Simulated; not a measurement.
# k-point convergence of GW for GaSe (layers cut from the bulk crystal)

Wanted: mesh convergence of the gap correction in GaSe (layers cut from the bulk crystal).

Program: an electronic-structure code. Level of theory: G0W0 on PBE, plane waves, PAW. Results are calculated unless marked as measured.

Most raw output is cut from this account.

### Step 1. The starting structure

The cell holds 4 atoms: 2 Se and 2 Ga. Cell: a = 3.773 Å, b = 3.773 Å, c = 32.800 Å, α = 90.0°, β = 90.0°, γ = 120.0°. It derives from GaSe. Vacuum lies along c.

The structure was relaxed with PBE-D3(BJ). The runs that relaxed it are not among those shown. The default PAW set here is soft_2. Its files were made with PBE. The Coulomb interaction is cut off across the vacuum.

### Step 2. The 3×3×1 mesh

Now the one-shot GW correction: screening in the RPA, then the self-energy of the levels asked for.

The input, input.yaml:

```yaml
crystal:
  lattice:
    - [3.7727289166, 0.0, 0.0]
    - [-1.8863644583, 3.2672790834, 0.0]
    - [0.0, 0.0, 32.8]
  atoms:
    - { symbol: Se, position: [0.0, 0.0, 0.426744837] }
    - { symbol: Ga, position: [0.3333333333, 0.6666666667, 0.4627196922] }
    - { symbol: Ga, position: [0.3333333333, 0.6666666667, 0.5372802721] }
    - { symbol: Se, position: [0.0, 0.0, 0.573255163] }
  periodic: [true, true, false]
kpoints:
  mp_grid: { grid: [3, 3, 1] }
hamiltonian:
  xc: pbe
scf:
  occupations: { method: fixed }
gw:
  n_empty_bands: 305
  ecut_chi: 48.0
  qp_bands: [v2, c2]
  qp_kpoints: band_edges
  screening: { model: contour_deformation }
```

Launch:

```bash
$ dft run input.yaml --threads 3 --pin off --max-ram 92160MiB --backend cuda --events-out ev --progress --plain --runs-dir out --devices 1 --max-vram 13GiB
```

Elapsed: 7.8 s, on 1 × NVIDIA H100 80GB HBM3 (shared by 6 runs) with 3 threads of AMD EPYC 7R13 (Zen 3), shared host; peak memory 1.4 GiB; 10 s of CPU time.

This step gave:

```yaml
bands_summed: 334
plane_waves_in_the_screening_matrix: 301
q_points_in_the_mesh: 9
g0w0_gap_on_the_mesh: 2.975 eV
k_of_the_valence_top: 0, 0, 0
k_of_the_conduction_bottom: 0, 0, 0
starting_gap_on_the_mesh: 2.129 eV
z_at_the_valence_top: 0.7483
z_at_the_conduction_bottom: 0.7601
least_direct_g0w0_gap_on_the_computed_points: 2.975 eV
```

The gap on the mesh goes from 2.13 eV to 2.97 eV, a correction of +0.85 eV. Between the two edge states, bare exchange in place of the xc potential would open the gap by 5.77 eV, and correlation takes back 4.93 eV.

### Step 3. The 6×6×1 mesh

A second mesh at equal bands and cutoff isolates the sampling error.

Edit input.yaml of step 2 so:

```diff
@@ -12,3 +12,3 @@
 kpoints:
-  mp_grid: { grid: [3, 3, 1] }
+  mp_grid: { grid: [6, 6, 1] }
 hamiltonian:
```

The job ended after 33 s (1 × NVIDIA H100 80GB HBM3 (shared by 6 runs) with 3 threads; peak memory 1.6 GiB; 43 s of CPU time).

Numbers from this step:

| Quantity | Value |
| --- | --- |
| bands summed | 334 |
| plane waves in the screening matrix | 301 |
| q-points in the mesh | 36 |
| G0W0 gap on the mesh | 3.457 eV |
| k of the valence top | 0, 0.1667, 0 |
| k of the conduction bottom | 0, -0.5, 0 |
| starting gap on the mesh | 2.048 eV |
| Z at the valence top | 0.7586 |
| Z at the conduction bottom | 0.7788 |
| least direct G0W0 gap on the computed points | 3.585 eV |

Against the run with 3×3×1 mesh, 305 empty bands, screening to 48 eV, the gap moves by +0.48 eV, while the start moved by −0.08 eV. A band edge is found at another k point on this mesh.

### Step 4. The 9×9×1 mesh

Edit input.yaml of step 3 so:

```diff
@@ -12,3 +12,3 @@
 kpoints:
-  mp_grid: { grid: [6, 6, 1] }
+  mp_grid: { grid: [9, 9, 1] }
 hamiltonian:
```

The job ended after 82 s (1 × NVIDIA H100 80GB HBM3 (shared by 6 runs) with 3 threads; peak memory 1.9 GiB; 1.9 min of CPU time).

This step gave:

- bands summed: 334
- plane waves in the screening matrix: 301
- G0W0 gap on the mesh: 3.526 eV
- k of the valence top: 0.1111, 0.1111, 0
- k of the conduction bottom: 0, 0.4444, 0
- starting gap on the mesh: 2.040 eV
- least direct G0W0 gap on the computed points: 3.652 eV

Against the run with 6×6×1 mesh, 305 empty bands, screening to 48 eV, the gap moves by +0.07 eV. A band edge is found at another k point on this mesh.

### Step 5. The meshes together

Times are wall times on 1 × NVIDIA H100 80GB HBM3 (shared by 6 runs) with 3 threads of AMD EPYC 7R13 (Zen 3), shared host, good to a factor of about two.

```
 mesh  points  irreducible  start (eV)  G0W0 (eV)  shift (eV)  mean of 1 + 4πα/V (set by the cell height)   time
3×3×1       9            3       2.129      2.975      +0.845                                        3.20  7.8 s
6×6×1      36            7       2.048      3.457      +1.409                                        2.30   33 s
9×9×1      81           12       2.040      3.526      +1.486                                        2.19   82 s
```

### Step 6. What came out

| Property | Result |
| --- | --- |
| 3×3×1 | 2.975 eV (shift +0.845) |
| 6×6×1 | 3.457 eV (shift +1.409) |
| 9×9×1 | 3.526 eV (shift +1.486) |
| settings | PBE start, 305 empty bands, 48 eV |

The shift is +0.85 eV on 3×3×1 and +1.49 eV on 9×9×1. On 9×9×1 the edges lie at (0.111, 0.111, 0.000) and (0.000, 0.444, 0.000), on 6×6×1 at (0.000, 0.167, 0.000) and (0.000, 0.500, 0.000), so these two shifts belong to different pairs of states. The mean of 1 + 4πα/V (set by the cell height) ranges from 2.19 to 3.20 and ends at 2.19; the coarsest mesh overstates it. On 9×9×1 the states that bound the G0W0 gap lie 2.419 eV apart in the start, so part of the shift is a change of edge. The starting gap changes too, by 0.09 eV, since the meshes hold different points and converge the density differently. From 9 to 81 points the time grows 10-fold. Bands and cutoff are modest here, so the values stand off the basis limit. The mesh in the plane is coarse for a sheet; gap and any exciton binding can still move on denser ones. The many-body steps are scalar-relativistic: spin-orbit coupling is not in them.

[Paths, hosts, dates, memory and timing lines, banners, echoed tables and standing remarks are left out of the program output.]

[Logs are printed without paths, hosts, clocks, repeated set-up lines and the standing remarks that a program may print on its own settings, such as how far it seeks lower states.]

[Runs of the session that timed out or met a known fault of the program may be left out.]

[Cells called generated may have been cut or substituted from an entry of the Crystallography Open Database or the Materials Project.]

[Hosts, paths, dates, database ids (printed as entryN), source tags and the programs' standing remarks are cut or masked in the printed files.]
